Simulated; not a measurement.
## A convergence test on HgS (Cinnabar): k mesh of the hybrid

Wanted: the cheapest k mesh of the hybrid that holds the HSE06 gap of HgS (Cinnabar).

Calculated with the unnamed code; DFT, HSE06, plane waves, PAW.

## 1. Starting point

Symmetry: P3_221, No. 154, trigonal system. The conventional cell has a = 4.145 Å, b = 4.145 Å, c = 9.496 Å, α = 90.00°, β = 90.00°, γ = 120.00°. Nearest to Hg lie 2 S at 2.37 Å. Nearest to S lie 2 Hg at 2.37 Å. Farther neighbours and most contacts between anions are not listed.

The cell and positions come from the Crystallography Open Database and are kept as given unless a step says otherwise. Spin-orbit coupling is left out unless a step names it. The default PAW set here is soft_2. Its files were made with PBE.

## 2. k mesh of the hybrid: 3×3×2

Input file input.yaml:

```yaml
crystal:
  lattice:
    - [4.145, 0.0, 0.0]
    - [-2.0725, 3.5896752987, 0.0]
    - [0.0, 0.0, 9.496]
  atoms:
    - { symbol: Hg, position: [0.7198, 0.0, 0.6666666667] }
    - { symbol: Hg, position: [0.0, 0.7198, 0.3333333333] }
    - { symbol: Hg, position: [0.2802, 0.2802, 0.0] }
    - { symbol: S, position: [0.4889, 0.0, 0.1666666667] }
    - { symbol: S, position: [0.0, 0.4889, 0.8333333333] }
    - { symbol: S, position: [0.5111, 0.5111, 0.5] }
kpoints:
  mp_grid: { grid: [3, 3, 2] }
  band_path:
    path:
      - [0.0, 0.0, 0.0]
      - [0.5, 0.0, 0.0]
      - [0.33333333, 0.33333333, 0.0]
      - [0.0, 0.0, 0.5]
      - [0.5, 0.0, 0.5]
      - [0.33333333, 0.33333333, 0.5]
      - [0.0, 0.0, 0.3]
    npoints: 1
hamiltonian:
  xc: hse06
scf:
  occupations: { method: fixed }
  n_extra_bands: 6
output:
  eigenvalues: true
  write_density: true
  write_potential: true
  elf: true
  volumetric_format: npy
```

Run with:

```bash
$ dft run input.yaml --threads 3 --pin off --max-ram 92160MiB --backend cuda --events-out ev --progress --plain --runs-dir out --devices 1 --max-vram 13GiB
```

Numbers of over 12 decimals in the logs are rounded to 6 here.

What it wrote:

```text
scf.n_extra_bands = 6 over 39 filled bands (N_el = 78.0): the run solves 45 bands
GPUs: using 1 of 1 available (devices: 1).
Engine: dft, x86_64-unknown-linux-gnu
Pseudopotentials: kind: paw
Pseudopotential: Hg, paw, valence charge 20, recommended cutoff 420 eV (normal), Hg.paw
Pseudopotential: S, paw, valence charge 6, recommended cutoff 420 eV (normal), S.paw
Functional definition: HSE06
  parameter a = 0.25
  parameter omega = 0.11/bohr
  exchange = pbe_x - a*pbe_x_sr(omega) + a*exact_x_sr(omega)
  correlation = pbe_c
davidson cushion auto → on  (no smearing: the cushion is to keep the highest requested band from converging to the state above it; pin scf.eigensolver.cushion to override)
device memory: the entry about to start is reckoned to put 2.0 GiB on a device that reports 25.8 GiB free (of which the cap on the GPU budget leaves the run 13.0 GiB)
GPU FFT provider: cuFFT
GPU libraries: cuBLAS 13.8.2, cuFFT 12.4.0, cuSOLVER 12.3.4
Crystal: 6 atoms, lattice volume = 141.293 Å³
Basis set: ecut = 420 eV, 2683 PW (Γ)
Bands: 45, of which v1, the nominal top of the filled ones, is band 39 counted from 1 (38 counted from 0)
Symmetry: 6 space group operations
Space group: P3221 (ITA 154), of the structure as read, at distance tolerance 5.2e-5 Å
k-points: 6 of 18 (time reversal used)
Non-local potential: Hg, projectors of the file, l = 0: 3, l = 1: 2, l = 2: 2, l = 3: 1
Non-local potential: S, projectors of the file, l = 0: 2, l = 1: 2, l = 2: 2
PAW form: soft (Blöchl's): semilocal exchange-correlation on the pseudo side does not see the compensation charge
PAW frozen core: Hg, regenerated for the run's functional, and the local potential with it (the file was generated under x = pbe(κ = 0.804, μ = 0.219515), c = pbe(β = 0.066725))
PAW frozen core: S, regenerated for the run's functional, and the local potential with it (the file was generated under x = pbe(κ = 0.804, μ = 0.219515), c = pbe(β = 0.066725))
PAW one-centre angular grid: Hg, 590 points (default); XC on 64 Gauss nodes
PAW one-centre angular grid: S, 110 points (default); XC on 64 Gauss nodes
Initial density: superposition of atomic densities (neutral atoms: chi_scale 0, normalization atom), corrected by the library's trained network
Initial wavefunctions: pseudopotential atomic-orbital guess
GPU buffer pool allocated for 57600 grid points (all kernels)
GPU transforms: local potential and band sums: pruned to the plane-wave sphere, on 27×27×64
Functional: x = pbe(κ = 0.804, μ = 0.219515), c = pbe(β = 0.066725), warm-up for x = pbe(κ = 0.804, μ = 0.219515) + 0.25 (exact − pbe) at short range (hse, ω = 0.207870 Å⁻¹), c = pbe(β = 0.066725); HSE06 as pw.x's `hse` composes it (authors' and Libxc's form: `xc: wpbeh`)
SCF iter   1: F=—  HF=-44147.156888 eV  |F-HF|=—  |Δ(HF+E_count)|=         —  Δρ=2.71e-3  dr2=8.94e-3  ethr=1.77e-3  ⟨swp⟩=8.7  Hψ=1186  notcnv=0
preconditioner: auto → none  [insulator: Δε(μ)=1.452 eV  Ē_g=9.648 eV  n_scr=36 (ndim 8)  ℏωp=23.0 eV  f_vac=0.026]
SCF iter   2: F=—  HF=-44147.156075 eV  |F-HF|=—  |Δ(HF+E_count)|=   8.12e-4  Δρ=1.04e-3  dr2=1.70e-3  ethr=1.15e-5  ⟨swp⟩=4.0  Hψ=868  notcnv=0
iter 3 solved again at ethr=2.07e-7 eV; its pass at ethr=2.18e-6 eV (dr2=1.62e-4 eV) is discarded
SCF iter   3: F=-44147.155919 eV  HF=-44147.155790 eV  |F-HF|=1.29e-4  |Δ(HF+E_count)|=   2.86e-4  Δρ=5.13e-4  dr2=1.62e-4  ethr=2.07e-7  ⟨swp⟩=2.0  Hψ=1346  notcnv=0
SCF 1 stopped early in 3 iterations: F = -44147.155919 eV  dr2 = 1.62e-4
  greatest PAW one-centre occupation: 1.000 electrons in one spin orbital (limit 2), on the Hg atom at site 2 (counted from 0), in its partial waves of l = 0
device memory: the entry about to start is reckoned to put 2.6 GiB on a device that reports 32.7 GiB free (of which the cap on the GPU budget leaves the run 13.0 GiB)
GPU FFT provider: cuFFT
GPU libraries: cuBLAS 13.8.2, cuFFT 12.4.0, cuSOLVER 12.3.4
Initial density: handed on by an earlier stage of this run
[...]
SCF iter   2: F=—  HF=-44158.805020 eV  |F-HF|=—  |Δ(HF+E_count)|=   2.22e-2  Δρ=3.43e-3  dr2=1.05e-2  ethr=2.07e-6  ⟨swp⟩=4.0  Hψ=1040  notcnv=0
SCF iter   3: F=—  HF=-44158.833047 eV  |F-HF|=—  |Δ(HF+E_count)|=   2.80e-2  Δρ=2.27e-3  dr2=3.77e-3  ethr=2.07e-6  ⟨swp⟩=4.0  Hψ=906  notcnv=0
SCF iter   4: F=—  HF=-44158.832013 eV  |F-HF|=—  |Δ(HF+E_count)|=   1.03e-3  Δρ=6.85e-4  dr2=3.38e-4  ethr=2.07e-6  ⟨swp⟩=3.0  Hψ=725  notcnv=0
SCF iter   5: F=—  HF=-44158.832595 eV  |F-HF|=—  |Δ(HF+E_count)|=   5.82e-4  Δρ=2.61e-4  dr2=6.75e-5  ethr=3.51e-7  ⟨swp⟩=3.5  Hψ=705  notcnv=0
SCF iter   6: F=-44158.832576 eV  HF=-44158.832576 eV  |F-HF|=7.67e-8  |Δ(HF+E_count)|=   1.85e-5  Δρ=3.04e-5  dr2=5.07e-6  ethr=8.07e-8  ⟨swp⟩=3.0  Hψ=692  notcnv=0
SCF 2 stopped early in 6 iterations: F = -44158.832576 eV  dr2 = 5.07e-6
  greatest PAW one-centre occupation: 1.001 electrons in one spin orbital (limit 2), on the Hg atom at site 2 (counted from 0), in its partial waves of l = 0
hybrid outer 1: dexx = +3.366e-2 eV, tail = 9.56e-5 eV
GPU FFT provider: cuFFT
GPU libraries: cuBLAS 13.8.2, cuFFT 12.4.0, cuSOLVER 12.3.4
GPU buffer pool allocated for 57600 grid points (all kernels)
GPU transforms: local potential and band sums: pruned to the plane-wave sphere, on 27×27×64
Exchange kernel: α = 0.2500, screened, ω = 0.2079 Å⁻¹, Wigner–Seitz truncation, v(0) = 996.6641 eV·Å³, q-mesh 3×3×2, nearest image of the exchange supercell L = 12.44 Å, pair-density grid 20×20×45, without the augmentation charges, whose exchange is taken in its separable form by FFT convolution over the k-point mesh (sized by the pseudopotential files, 24×24×64 at the most), smooth part of the exact exchange by density-matrix convolution in up to 1.51 GiB of GPU memory as planned if the GPU has room (build and FFT work areas not counted)
Frozen-core exchange: fock
SCF iter   1: F=—  HF=-44158.832468 eV  |F-HF|=—  |Δ(HF+E_count)|=         —  Δρ=6.07e-5  dr2=1.98e-6  ethr=6.13e-7  ⟨swp⟩=3.0  Hψ=680  notcnv=0
preconditioner: auto → none  [insulator: Δε(μ)=2.325 eV  Ē_g=11.396 eV  n_scr=36 (ndim 8)  ℏωp=23.0 eV  f_vac=0.030]
iter 2 solved again at ethr=2.04e-10 eV; its pass at ethr=2.37e-9 eV (dr2=1.59e-7 eV) is discarded
SCF iter   2: F=—  HF=-44158.832467 eV  |F-HF|=—  |Δ(HF+E_count)|=   5.18e-7  Δρ=2.01e-5  dr2=2.75e-7  ethr=2.04e-10  ⟨swp⟩=2.2  Hψ=1365  notcnv=0
SCF iter   3: F=-44158.832468 eV  HF=-44158.832468 eV  |F-HF|=1.12e-8  |Δ(HF+E_count)|=   6.80e-7  Δρ=3.79e-6  dr2=1.73e-8  ethr=2.04e-10  ⟨swp⟩=4.3  Hψ=848  notcnv=0  defer=2
SCF 3 converged in 3 iterations: F = -44158.832468 eV  dr2 = 1.73e-8
hybrid outer 2: dexx = +1.173e-6 eV, tail = 9.70e-8 eV, Δε = 2.45e-3 eV (about 8.00e-5 eV left of the loop's levels)
device memory: the entry about to start is reckoned to put 0.8 GiB on a device that reports 31.5 GiB free (of which the cap on the GPU budget leaves the run 13.0 GiB)
NSCF: frozen V_eff on 7 k-points
hybrid SCF converged: 2 outer / 9 inner (+3 warm-up), last move |dexx| = 1.17e-6 eV, tail = 9.70e-8 eV
Stability not checked: this state was not tested for a lower state beside it, because the functional holds exact exchange (a hybrid, or Hartree-Fock), whose exchange loop this test does not read (fock_operator; see scf.lower_state_search)
Free energy (F): -44158.832469 eV
Frozen-core exchange: fock
Harris-Foulkes:  -44158.832469 eV  (|F-HF|=1.12e-8)
Internal energy: -44158.832469 eV  (E = F + TS)
E sigma→0 (E₀):  -44158.832469 eV
Fermi energy:    8.257173 eV
--- Per-component energies (eV) ---
  E_band       = -1595.750040
  E_kinetic    = 2130.380428
  E_local      = -9777.058518  (includes V_loc(G=0)·N_el)
  E_nonlocal   = 310.679097
  E_hartree    = 4156.598930
  E_xc         = -760.379254
  E_vxc        = -832.411206  (∫ρ·V_xc dr)
  E_exx        = -266.972178  (= α·E_x^exact, valence–valence)
  E_paw        = -31569.687534  (= ΣΔE_a)
  E_vpaw       = -1206.596929  (= ΣTr[D̂ρ^β])
  E_aug_tail   = 0.002817  (compensation charges beyond the density's cutoff)
  E_ewald      = -8376.619933
  E_core_change = -5.776325  (= ΣΔE_core)
  E_smearing   = -0.000000  (= −TS)
  E_closure    = -0.000000  (closes the sum)
  Σ components = -44158.832469   (vs F -44158.832469, Δ=-7.28e-12)
--- Band table (eV; the first three rows and the last of 6) ---
  k-point 0: bands = [... 35 lower, 7.0766, 7.8847, 8.2572, 8.2572, 10.5824, 12.6422, 12.6422, 14.4455, ... 2 higher]
  k-point 1: bands = [... 35 lower, 6.9640, 8.1932, 8.2521, 8.2521, 11.6487, 11.6487, 12.2095, 14.4225, ... 2 higher]
  k-point 2: bands = [... 35 lower, 6.4378, 6.9914, 7.5871, 7.8465, 11.6148, 12.3958, 12.8168, 12.9961, ... 2 higher]
  k-point 5: bands = [... 35 lower, 6.1646, 6.1773, 6.1773, 7.7378, 12.0550, 12.8344, 12.8344, 14.2544, ... 2 higher]
```

It took 15 s on 1 × NVIDIA H100 80GB HBM3 (shared by 6 runs) with 3 threads of AMD EPYC 7R13 (Zen 3), shared host; peak memory 1.3 GiB; 20 s of CPU time.

This step gave:

| Quantity | Value |
| --- | --- |
| gap | 2.293 eV |
| valence top at | k = (0.000, 0.000, 0.300) |
| conduction bottom at | Γ |
| least direct gap | 2.325 eV |
| exact-exchange fraction | 0.25 |

The gap is indirect, with the least direct gap 0.03 eV higher.

## 3. k mesh of the hybrid: 6×6×2

Changes to input.yaml since step 2:

```diff
@@ -13,3 +13,3 @@
 kpoints:
-  mp_grid: { grid: [3, 3, 2] }
+  mp_grid: { grid: [6, 6, 2] }
   band_path:
@@ -31,5 +31 @@
   eigenvalues: true
-  write_density: true
-  write_potential: true
-  elf: true
-  volumetric_format: npy
```

What it wrote:

```text
[...]
GPUs: using 1 of 1 available (devices: 1).
[...]
GPU FFT provider: cuFFT
GPU libraries: cuBLAS 13.8.2, cuFFT 12.4.0, cuSOLVER 12.3.4
Crystal: 6 atoms, lattice volume = 141.293 Å³
Basis set: ecut = 420 eV, 2683 PW (Γ)
Bands: 45, of which v1, the nominal top of the filled ones, is band 39 counted from 1 (38 counted from 0)
[... 1 set-up line as in the run before ...]
[...]
k-points: 14 of 72 (time reversal used)
[...]
Fermi energy:    8.254467 eV
[...]
--- Band table (eV; the first three rows and the last of 14) ---
  k-point 0: bands = [... 35 lower, 7.0770, 7.8744, 8.2545, 8.2545, 10.5599, 12.6222, 12.6222, 14.4373, ... 2 higher]
  k-point 1: bands = [... 35 lower, 6.9584, 8.1907, 8.2468, 8.2468, 11.6284, 11.6284, 12.1892, 14.4140, ... 2 higher]
  k-point 2: bands = [... 35 lower, 7.1725, 7.4406, 7.8550, 8.1506, 11.1828, 12.9636, 13.2084, 13.6444, ... 2 higher]
  k-point 13: bands = [... 35 lower, 6.1462, 6.1632, 6.1632, 7.7272, 12.0437, 12.8253, 12.8253, 14.2491, ... 2 higher]
[key lines of the parts left out:]
Free energy (F): -44158.940278 eV
```

The job ended after 30 s (1 × NVIDIA H100 80GB HBM3 (shared by 6 runs) with 3 threads; peak memory 1.5 GiB).

This step gave:

```yaml
gap: 2.275 eV
valence_top_at: k = (0.000, 0.000, 0.300)
conduction_bottom_at: Γ
least_direct_gap: 2.305 eV
```

The gap is 2.275 eV, −0.019 eV from the run before at this level.

## 4. The series

Differences are against the last row; a negative gap means that bands overlap, and a run with a band path holds that path's time. Times are wall times on 1 × NVIDIA H100 80GB HBM3 (shared by 6 runs) with 3 threads of AMD EPYC 7R13 (Zen 3), shared host, good to a factor of about two.

| k mesh of the hybrid | gap (eV) | direct gap (eV) | gap error (eV) | energy error (meV/atom) | irreducible k | time |
| --- | --- | --- | --- | --- | --- | --- |
| 3×3×2 | 2.293 | 2.325 | +0.019 | +18.0 | 6 | 15 s |
| 6×6×2 | 2.275 | 2.305 | +0.000 | +0.0 | 14 | 30 s |

## 5. What came out

- 3×3×2: 2.293 eV
- 6×6×2: 2.275 eV

What this shows: The gap holds to 0.02 eV from 3×3×2 on, the cheapest setting tried. At 3×3×2 the gap is off by +0.019 eV and the energy by +18 meV/atom. The gap is read over the mesh and added points near the edges, so meshes differ mainly through the density and, for a hybrid, the exchange operator.

[Paths, hosts, dates, memory and timing lines, banners, echoed tables and standing remarks are left out of the program output.]

[Logs are printed without paths, hosts, clocks, repeated set-up lines and the standing remarks that a program may print on its own settings, such as how far it seeks lower states.]

[Runs of the session that timed out or met a known fault of the program may be left out.]

[Cells called generated may have been cut or substituted from an entry of the Crystallography Open Database or the Materials Project.]

[Hosts, paths, dates, database ids (printed as entryN), source tags and the programs' standing remarks are cut or masked in the printed files.]
